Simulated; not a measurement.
# SiC (Moissanite 3C, F-43m) under uniaxial strain along [001], part 2 of 2

Wanted: the shifts of the zone-centre modes of SiC (Moissanite 3C, F-43m) with strain.

DFT LDA, scalar-relativistic, plane waves, PAW; PAW set soft_1.

So far, highest optical mode at the zone centre (no LO-TO term) (cm⁻¹): step 4 (modes at rest) 798; step 6 (strain 4 %) 782; step 8 (strain -4 %) 815.

### 9. The series together

The members are set side by side, also those not shown above.

Stress is positive in compression; energies are extrapolated to zero smearing, and E0 is that at rest; the axis is the direction of the strain; the edges not held and the atoms are relaxed in each cell. State of the crystal along the series:

```
strain (%)  stress along the axis (GPa)  free strain along [100] (%)  free strain along [010] (%)  E - E0 (meV/atom)  gap on mesh (eV)  ε∞ along the axis  ε∞ across the axis, mean  ε0 along the axis  ε0 across the axis, mean  largest Born charge in size, a third of the trace (e)  top mode with the field, highest of q along x, y and z (cm⁻¹)
        -4                        12.13                        1.149                        1.149              16.04            0.7498              6.802                     6.968               10.1                      10.4                                                  2.755                                                          996.4
        -3                        9.301                       0.8429                       0.8429              9.116            0.8854               6.82                      6.95              10.12                     10.36                                                  2.747                                                          991.1
        -2                        6.332                       0.5493                       0.5493              4.101             1.022              6.846                     6.937              10.16                     10.33                                                   2.74                                                          985.4
        -1                        3.228                       0.2681                       0.2681              1.039             1.161               6.88                     6.927              10.22                     10.31                                                  2.735                                                          979.5
         0                     -4.44e-5                            0                            0                  0             1.301              6.921                     6.921               10.3                      10.3                                                  2.731                                                          973.3
         1                       -3.348                      -0.2537                      -0.2537              1.051             1.238               6.97                     6.918              10.39                      10.3                                                  2.728                                                          970.6
         2                       -6.795                      -0.4955                      -0.4955               4.23             1.177              7.027                     6.918              10.51                      10.3                                                  2.727                                                          967.4
         3                       -10.34                       -0.724                       -0.724              9.584             1.117              7.092                     6.922              10.63                     10.32                                                  2.725                                                          963.3
         4                       -13.96                       -0.939                       -0.939              17.14              1.06              7.165                     6.929              10.78                     10.34                                                  2.725                                                          958.6
```

Without the LO-TO term; optical modes are counted from below at rest and tracked from member to member by their patterns, and modes that stay within 0.3 cm⁻¹ of each other stand once; labels, where given, are those at rest; the edges not held and the atoms are relaxed in each cell. Optical modes along the series:

```
strain (%)  optical mode 1 T2, doublet (cm⁻¹)  optical mode 2 T2, singlet (cm⁻¹)
        -4                              815.5                              802.1
        -3                              811.7                              802.2
        -2                              807.5                              801.5
        -1                              802.9                                800
         0                              797.8                              797.8
         1                              792.4                              794.8
         2                              786.6                              791.1
         3                              780.5                              786.7
         4                              774.1                              781.5
```

Value and slope at zero strain of a cubic (a lower polynomial where under five rows exist) through the rows within 2 % of rest. Slopes at rest:

```
                      mode  frequency (cm⁻¹)  shift per percent of strain (cm⁻¹)  shift per GPa of compressive stress (cm⁻¹)
optical mode 1 T2, doublet             797.8                               -5.24                                        1.59
optical mode 2 T2, singlet             797.8                               -2.59                                        0.79
```

### 10. Results

| Item | Value |
| --- | --- |
| members | 9 |
| highest optical mode at the zone centre (no LO-TO term), at rest | 797.8 cm⁻¹ |
| Young’s modulus along [001] | 329 GPa |
| optical mode 1 T2, doublet, shift per percent | -5.24 cm⁻¹ |
| optical mode 2 T2, singlet, shift per percent | -2.59 cm⁻¹ |

**Reading.** The stress changes by 3.29 GPa for each percent, a Young’s modulus of 329 GPa along [001]. For each percent the free edge responds with -0.26 %. The strain lowers the symmetry: the level at 797.8 cm⁻¹ splits, into 815.5 and 802.1 cm⁻¹ at -4 %. Within 2 % of rest optical mode 2 T2, singlet bends away from a straight line, so a single slope holds only near rest. The fastest shift in the table of slopes is -5.2 cm⁻¹ for each percent (optical mode 1 T2, doublet), or 1.6 cm⁻¹ for each GPa of compressive stress. For small strain, the measured shift of a line that Raman or infrared light can see, divided by its slope, estimates the stress, if the state of stress is of this kind. For infrared-active modes these slopes hold for the transverse lines; longitudinal ones carry the field and shift otherwise. These are harmonic frequencies at zero temperature: anharmonic shifts, linewidths and thermal expansion are left out. The PAW files were made for PBE; the program adapts parts of them to the functional of the run, but their partial waves stay those of PBE, an approximation that was not tested in this session. Only the zone centre was solved, so an instability at another wavevector cannot show here.

Measured cost of this study's runs, whether or not they are used above (LDA, SiC, 2 atoms, k-mesh 12×12×12, cutoff 420 eV), all on 4 threads of Arm Neoverse V2, shared host:

| run | runs | wall time |
| --- | --- | --- |
| cell relaxation | 6 | 3.4 to 5 s each |
| DFPT phonons | 6 | 28 to 29 s each |

[Logs are printed without paths, hosts, clocks, repeated set-up lines and the standing remarks that a program may print on its own settings, such as how far it seeks lower states.]

[Hosts, paths, dates, database ids (printed as entryN), source tags and the programs' standing remarks are cut or masked in the printed files.]
